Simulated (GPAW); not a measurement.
# Li K ELNES/XANES of LiTiO2 (R3m) from DFT, part 2 of 2

Aim: the near-edge shape at the Li K edge of LiTiO2 (R3m), and what the core hole does to it.

GPAW 26.7.0; X-ray absorption from dipole matrix elements to empty bands, plane-wave PAW LDA.

So far. Step 5 (Spectrum with XCH, Li atom 4): Main maxima below 24 eV (height): 2.5 eV (3.14), 4.2 eV (2.90), 8.1 eV (2.53) and 23.7 eV (0.59).  Step 5 (Spectrum with XCH, Li atom 4): The total-energy difference is 58.28 eV. One term is added: -3.34 eV, since the hole is spin-paired here and a spin-polarised one costs that much less in the free atom (computed apart). The photon energy is then 54.94 eV. The tabulated edge of the element is 54.7 eV.

## Step 7: Spectrum with XCH, Li atom 4

A smaller cell brings the holes closer; here they are 2.9 Å apart.

Changed against the first core-hole run: supercell atoms from 28 to 4; the field's mesh follows (3×3×3 to 8×8×8).

Contents of xas.py:

```python
import numpy as np
from ase import Atoms
from ase.parallel import parprint, paropen
from gpaw import GPAW, PW, FermiDirac, Mixer, MixerDif, setup_paths
from gpaw.test import gen
setup_paths.insert(0, '.')
gen('Li', name='fch1s', xcname='LDA', corehole=(1, 0, 1), write_xml=True)
from gpaw.mpi import world
world.barrier()

atoms = Atoms('TiO2Li',
    cell=[[-2.91742563, 0, 0],
     [1.45871281, -2.52656471, 0],
     [1.45871281, 0.84218824, 5.22609084]],
    scaled_positions=[[0.002512, 0.001256, 0.003768],
     [0.822898, 0.411449, 0.234347],
     [0.185294, 0.592647, 0.777941],
     [0.655964, 0.827982, 0.483946]],
    pbc=True)
atoms.calc = calc = GPAW(legacy_gpaw=True, mode=PW(500), xc='LDA', setups={3: 'fch1s'},
    kpts={'size': (8, 8, 8), 'gamma': True}, occupations=FermiDirac(0.1),
    charge=-1, mixer=Mixer(0.1, 5, 50), maxiter=150,
    convergence={'density': 0.0001}, txt='scf.txt')
energy = atoms.get_potential_energy() + calc.get_reference_energy()
ef = calc.get_fermi_level()
out = dict(energy=energy, fermi=ef, forces=atoms.get_forces().tolist())
parprint(f'all-electron energy {energy:.4f} eV, Fermi level {ef:.4f} eV')
ev = np.array([[calc.get_eigenvalues(k, s) for k in range(len(calc.get_ibz_k_points()))] for s in range(calc.get_number_of_spins())])
out['homo'], out['lumo'], out['counts'] = ev[ev < ef].max(), ev[ev > ef].min(), sorted(set((ev < ef).sum((0, 2)).tolist()))
out['filled'] = (ev[:, 0] < ef).sum(1).tolist()

from ase.units import Ha
from gpaw.xas import dipole_matrix_elements
nb = int(calc.get_number_of_electrons() / 2) + 31
top = nb
nscf = calc.fixed_density(kpts={'size': (10, 10, 10), 'gamma': True},
    convergence={'eigenstates': 1.0}, txt='nscf.txt')
nscf.diagonalize_full_hamiltonian(nbands=nb)
cell = atoms.cell.array
ops = [cell.T @ U.T @ np.linalg.inv(cell.T) for U in nscf.wfs.kd.symmetry.op_scc]
E = np.arange(-6, 34, 0.1)
fwhm = np.interp(E, [4, 25], [0.9, 3.5])
Y, X, zero, highest = 0, 0, 1e9, 1e9
for spin in range(nscf.get_number_of_spins()):
    wfs = nscf.wfs
    A = dipole_matrix_elements(wfs.setups[3])
    eps = np.zeros((wfs.kd.nibzkpts, nb))
    d = np.zeros((3, A.shape[1], wfs.kd.nibzkpts, nb), complex)
    for kpt in wfs.kpt_u:
        if kpt.s == spin and 3 in kpt.P_ani:
            eps[kpt.k] = kpt.eps_n * Ha
            d[:, :, kpt.k] = (kpt.weight * wfs.nspins / 2) ** 0.5 * np.inner(A, kpt.P_ani[3])
    world.sum(eps)
    world.sum(d)
    T = np.einsum('amkn,bmkn->abkn', d, d.conj()).real
    T = sum(np.einsum('ai,ijkn,bj->abkn', R, T, R) for R in ops) / len(ops)
    empty = eps > ef
    zero, highest = min(zero, eps[empty].min()), min(highest, eps[:, top - 1].min())
    lines = [(eps, T, empty)] if spin == 0 else lines + [(eps, T, empty)]
for eps, T, empty in lines:
    f = np.einsum('aakn->akn', T).reshape(3, -1)
    x = eps.ravel() - zero
    w = np.interp(x, E, fwhm) / 2.35482
    g = np.exp(-0.5 * ((E[:, None] - x) / w) ** 2) / (w * (2 * np.pi) ** 0.5)
    Y = Y + (f * empty.ravel()) @ g.T
    X = X + (f * ~empty.ravel()) @ g.T
out.update(E=E.round(2).tolist(), xas=Y.tolist(), xes=X.tolist(), zero=zero, valid=highest - zero, nk=len(eps), nb=nb)
for i in range(0, len(E), 10):
    parprint(f'{E[i]:7.2f}', *(f'{v:10.3e}' for v in Y[:, i]))
import json
with paropen('out.json', 'w') as f:
    json.dump(out, f)
```

The run is started by

```
$ OMP_NUM_THREADS=1 mpirun -n 4 gpaw python xas.py
```

Wall time 9 min (4 MPI ranks of Arm Neoverse N1, shared host); peak memory 0.5 GiB.

These settings depart from the first run's and aren't meant as converged.

Against the first run the r.m.s. difference is 89 %. Another feature, at 5.7 eV (5.04), becomes the highest below 16 eV; the one at 2.5 eV (3.14) is now at 3.0 eV (1.36).

```tsv
E (eV)	first run	this run
-2.0	0.00	0.00
-0.5	0.02	0.09
1.0	0.27	1.09
2.5	3.14	1.00
4.0	2.74	1.39
5.5	1.56	4.90
7.0	1.33	1.44
8.5	2.37	0.57
10.0	1.01	0.33
11.5	0.46	0.44
13.0	0.30	0.36
14.5	0.18	0.29
16.0	0.19	0.34
17.5	0.29	0.37
19.0	0.36	0.42
20.5	0.44	0.52
22.0	0.53	0.60
23.5	0.59	0.59
25.0	0.56	0.61
26.5	0.49	0.63
28.0	0.50	0.55
29.5	0.52	0.45
```

## Step 8: Supercell without a hole, the energy reference

Contents of scf.py:

```python
import numpy as np
from ase import Atoms
from ase.parallel import parprint, paropen
from gpaw import GPAW, PW, FermiDirac, Mixer, MixerDif, setup_paths
from gpaw.test import gen
setup_paths.insert(0, '.')
gen('Li', name='nch1s', xcname='LDA', corehole=(1, 0, 0), write_xml=True)
from gpaw.mpi import world
world.barrier()

atoms = Atoms('Ti7O14Li7',
    cell=[[4.37613844, -0.84218824, -5.22609084],
     [-2.91742563, -3.36875294, -5.22609084],
     [-1.45871281, 4.21094118, -5.22609084]],
    scaled_positions=[[0.998744, 0.998744, 0.998744],
     [0.14160114, 0.57017257, 0.28445829],
     [0.57017257, 0.28445829, 0.14160114],
     [0.28445829, 0.14160114, 0.57017257],
     [0.71302971, 0.85588686, 0.42731543],
     [0.42731543, 0.71302971, 0.85588686],
     [0.85588686, 0.42731543, 0.71302971],
     [0.588551, 0.588551, 0.588551],
     [0.73140814, 0.15997957, 0.87426529],
     [0.15997957, 0.87426529, 0.73140814],
     [0.87426529, 0.73140814, 0.15997957],
     [0.30283671, 0.44569386, 0.01712243],
     [0.01712243, 0.30283671, 0.44569386],
     [0.44569386, 0.01712243, 0.30283671],
     [0.407353, 0.407353, 0.407353],
     [0.55021014, 0.97878157, 0.69306729],
     [0.97878157, 0.69306729, 0.55021014],
     [0.69306729, 0.55021014, 0.97878157],
     [0.12163871, 0.26449586, 0.83592443],
     [0.83592443, 0.12163871, 0.26449586],
     [0.26449586, 0.83592443, 0.12163871],
     [0.172018, 0.172018, 0.172018],
     [0.31487514, 0.74344657, 0.45773229],
     [0.74344657, 0.45773229, 0.31487514],
     [0.45773229, 0.31487514, 0.74344657],
     [0.88630371, 0.02916086, 0.60058943],
     [0.60058943, 0.88630371, 0.02916086],
     [0.02916086, 0.60058943, 0.88630371]],
    pbc=True)
atoms.calc = calc = GPAW(legacy_gpaw=True, mode=PW(500), xc='LDA', setups={21: 'nch1s'},
    kpts={'size': (1, 1, 1), 'gamma': True}, occupations=FermiDirac(0.1),
    charge=0, mixer=Mixer(0.1, 5, 50), maxiter=150,
    convergence={'density': 0.0001}, txt='scf.txt')
energy = atoms.get_potential_energy() + calc.get_reference_energy()
ef = calc.get_fermi_level()
out = dict(energy=energy, fermi=ef, forces=atoms.get_forces().tolist())
parprint(f'all-electron energy {energy:.4f} eV, Fermi level {ef:.4f} eV')
ev = np.array([[calc.get_eigenvalues(k, s) for k in range(len(calc.get_ibz_k_points()))] for s in range(calc.get_number_of_spins())])
out['homo'], out['lumo'], out['counts'] = ev[ev < ef].max(), ev[ev > ef].min(), sorted(set((ev < ef).sum((0, 2)).tolist()))
out['filled'] = (ev[:, 0] < ef).sum(1).tolist()
import json
with paropen('out.json', 'w') as f:
    json.dump(out, f)
```

The run is started by

```
$ OMP_NUM_THREADS=1 mpirun -n 4 gpaw python scf.py
```

Elapsed: 21 s, on 4 MPI ranks; peak memory 0.26 GiB; 83 s of CPU time.

The run finished; it serves as a test, and its numbers are not taken as the result.

## Step 9: Spectrum with XCH, Li atom 4

This attempt departs from the first core-hole run: k mesh of the field to 1×1×1.

Edit xas.py of step 7 so:

```diff
@@ -10,13 +10,37 @@
 
-atoms = Atoms('TiO2Li',
-    cell=[[-2.91742563, 0, 0],
-     [1.45871281, -2.52656471, 0],
-     [1.45871281, 0.84218824, 5.22609084]],
-    scaled_positions=[[0.002512, 0.001256, 0.003768],
-     [0.822898, 0.411449, 0.234347],
-     [0.185294, 0.592647, 0.777941],
-     [0.655964, 0.827982, 0.483946]],
+atoms = Atoms('Ti7O14Li7',
+    cell=[[4.37613844, -0.84218824, -5.22609084],
+     [-2.91742563, -3.36875294, -5.22609084],
+     [-1.45871281, 4.21094118, -5.22609084]],
+    scaled_positions=[[0.998744, 0.998744, 0.998744],
+     [0.14160114, 0.57017257, 0.28445829],
+     [0.57017257, 0.28445829, 0.14160114],
+     [0.28445829, 0.14160114, 0.57017257],
+     [0.71302971, 0.85588686, 0.42731543],
+     [0.42731543, 0.71302971, 0.85588686],
+     [0.85588686, 0.42731543, 0.71302971],
+     [0.588551, 0.588551, 0.588551],
+     [0.73140814, 0.15997957, 0.87426529],
+     [0.15997957, 0.87426529, 0.73140814],
+     [0.87426529, 0.73140814, 0.15997957],
+     [0.30283671, 0.44569386, 0.01712243],
+     [0.01712243, 0.30283671, 0.44569386],
+     [0.44569386, 0.01712243, 0.30283671],
+     [0.407353, 0.407353, 0.407353],
+     [0.55021014, 0.97878157, 0.69306729],
+     [0.97878157, 0.69306729, 0.55021014],
+     [0.69306729, 0.55021014, 0.97878157],
+     [0.12163871, 0.26449586, 0.83592443],
+     [0.83592443, 0.12163871, 0.26449586],
+     [0.26449586, 0.83592443, 0.12163871],
+     [0.172018, 0.172018, 0.172018],
+     [0.31487514, 0.74344657, 0.45773229],
+     [0.74344657, 0.45773229, 0.31487514],
+     [0.45773229, 0.31487514, 0.74344657],
+     [0.88630371, 0.02916086, 0.60058943],
+     [0.60058943, 0.88630371, 0.02916086],
+     [0.02916086, 0.60058943, 0.88630371]],
     pbc=True)
-atoms.calc = calc = GPAW(legacy_gpaw=True, mode=PW(500), xc='LDA', setups={3: 'fch1s'},
-    kpts={'size': (8, 8, 8), 'gamma': True}, occupations=FermiDirac(0.1),
+atoms.calc = calc = GPAW(legacy_gpaw=True, mode=PW(500), xc='LDA', setups={21: 'fch1s'},
+    kpts={'size': (1, 1, 1), 'gamma': True}, occupations=FermiDirac(0.1),
     charge=-1, mixer=Mixer(0.1, 5, 50), maxiter=150,
@@ -33,7 +57,6 @@
 from gpaw.xas import dipole_matrix_elements
-nb = int(calc.get_number_of_electrons() / 2) + 31
-top = nb
-nscf = calc.fixed_density(kpts={'size': (10, 10, 10), 'gamma': True},
-    convergence={'eigenstates': 1.0}, txt='nscf.txt')
-nscf.diagonalize_full_hamiltonian(nbands=nb)
+nb = int(calc.get_number_of_electrons() / 2) + 198
+top, nb = nb, nb + 8 + nb // 12
+nscf = calc.fixed_density(kpts={'size': (3, 3, 3), 'gamma': True}, nbands=nb,
+    convergence={'bands': top, 'eigenstates': 1e-5}, maxiter=60, txt='nscf.txt')
 cell = atoms.cell.array
@@ -45,3 +68,3 @@
     wfs = nscf.wfs
-    A = dipole_matrix_elements(wfs.setups[3])
+    A = dipole_matrix_elements(wfs.setups[21])
     eps = np.zeros((wfs.kd.nibzkpts, nb))
@@ -49,5 +72,5 @@
     for kpt in wfs.kpt_u:
-        if kpt.s == spin and 3 in kpt.P_ani:
+        if kpt.s == spin and 21 in kpt.P_ani:
             eps[kpt.k] = kpt.eps_n * Ha
-            d[:, :, kpt.k] = (kpt.weight * wfs.nspins / 2) ** 0.5 * np.inner(A, kpt.P_ani[3])
+            d[:, :, kpt.k] = (kpt.weight * wfs.nspins / 2) ** 0.5 * np.inner(A, kpt.P_ani[21])
     world.sum(eps)
```

The run is started by

```
$ OMP_NUM_THREADS=1 mpirun -n 4 gpaw python xas.py
```

It took 8.4 min on 4 MPI ranks; peak memory 0.63 GiB.

The run finished. A setting was moved off its sound value on purpose, so it serves as a test and not as the result.

The fault put into the input: the field is made at the zone centre alone.

This run also has another mesh (3×3×3 against 4×4×4), so the 8 % r.m.s. difference can't be laid on the changed setting alone. Another feature, at 4.3 eV (2.99), becomes the highest below 16 eV; the one at 2.5 eV (3.14) is now at 2.6 eV (2.94).

```tsv
E (eV)	first run	this run
-2.0	0.00	0.00
-0.5	0.02	0.02
1.0	0.27	0.23
2.5	3.14	2.85
4.0	2.74	2.67
5.5	1.56	1.70
7.0	1.33	1.23
8.5	2.37	2.47
10.0	1.01	1.14
11.5	0.46	0.50
13.0	0.30	0.31
14.5	0.18	0.19
16.0	0.19	0.19
17.5	0.29	0.29
19.0	0.36	0.36
20.5	0.44	0.43
22.0	0.53	0.52
23.5	0.59	0.59
25.0	0.56	0.56
26.5	0.49	0.50
28.0	0.50	0.51
29.5	0.52	0.53
31.0	0.48	0.49
```

## Step 10: What the core hole does

Both curves are counted from their own zero, so only the shift of weight within the empty states shows.

```tsv
E (eV)	no hole	XCH
-2.0	0.00	0.00
-1.0	0.00	0.00
0.0	0.03	0.09
1.0	0.05	0.27
2.0	0.05	1.73
3.0	0.44	2.22
4.0	0.15	2.74
5.0	0.79	2.02
6.0	1.30	1.06
7.0	0.40	1.33
8.0	0.69	2.52
9.0	1.02	1.93
10.0	1.82	1.01
11.0	2.40	0.59
12.0	3.29	0.38
13.0	2.89	0.30
14.0	1.75	0.21
15.0	0.83	0.17
16.0	0.47	0.19
17.0	0.41	0.26
18.0	0.45	0.32
19.0	0.47	0.36
20.0	0.47	0.41
21.0	0.47	0.47
22.0	0.49	0.53
23.0	0.53	0.58
24.0	0.59	0.59
25.0	0.62	0.56
26.0	0.61	0.51
27.0	0.55	0.48
28.0	0.50	0.50
29.0	0.50	0.52
30.0	0.53	0.52
31.0	0.54	0.48
32.0	0.54	0.44
```

With each curve scaled to its own mean, the area from −2 to 6 eV with the hole is 9.7 against 2.3, and the centre of weight from −1 to 20 eV moves by -4.3 eV: the hole pulls the absorber's empty states down.

## Step 11: What came out

```json
{"absorber and edge": "Li K, atom 4 of the ground-state input (counted from 1)", "surroundings": "3 O at 2.13 Å and 3 O at 2.28 Å (distorted trigonal prismatic, site symmetry 3m)", "highest intensity below 16 eV": "2.5 eV above the zero, height 3.14", "photon energy of the zero, with the added terms": "54.9 eV (raw 58.3 eV; LDA puts this hole about 1 eV below PBE, itself good to a few eV)"}
```

The Li K edge of atom 4, with 3 O at 2.13 Å and 3 O at 2.28 Å (distorted trigonal prismatic, site symmetry 3m), has its highest intensity of the first 16 eV at 2.5 eV above the zero, near 57 eV in photon energy (LDA puts this hole about 1 eV below PBE, itself good to a few eV), 3.1 times the mean level of the first 20 eV (Gaussian full width 0.9 eV up to 4 eV, rising linearly to 3.5 eV at 25 eV). With each curve scaled to its own mean, the area from −2 to 6 eV with the hole is 9.7 against 2.3, and the centre of weight from −1 to 20 eV moves by -4.3 eV: the hole pulls the absorber's empty states down. A cell with holes 2.9 Å apart changes the curve by 89 % r.m.s. (72 % after the best shift). At the Li K edge of atom 4 polarisation matters most near 5.2 eV, where the curves differ by 4.4 on this scale. 1 further run of this session is left out of this account as redundant. The primitive cell holds an odd number of electrons, so a spin-paired run has to come out metallic; that is right for a metal, but some such compounds are magnetic or distorted insulators. The mesh is coarse (0.26 Å⁻¹ between points), so small maxima may be mesh ripples. The structure is a computed Materials Project entry and may be a hypothetical form.

[Logs are printed without paths, hosts, clocks, repeated set-up lines and the standing remarks that a program may print on its own settings, such as how far it seeks lower states.]

[Hosts, paths, dates, database ids (printed as entryN), source tags and the programs' standing remarks are cut or masked in the printed files.]

[Lists of maxima count a maximum above −3 eV only where it reaches 4 % of the highest in the window and stands out from its surroundings by 2 % of it (1.5 % where it reaches 55 %); shoulders and weaker maxima are passed over, and of the rest the first, up to two pre-edge ones and the few strongest are named.]
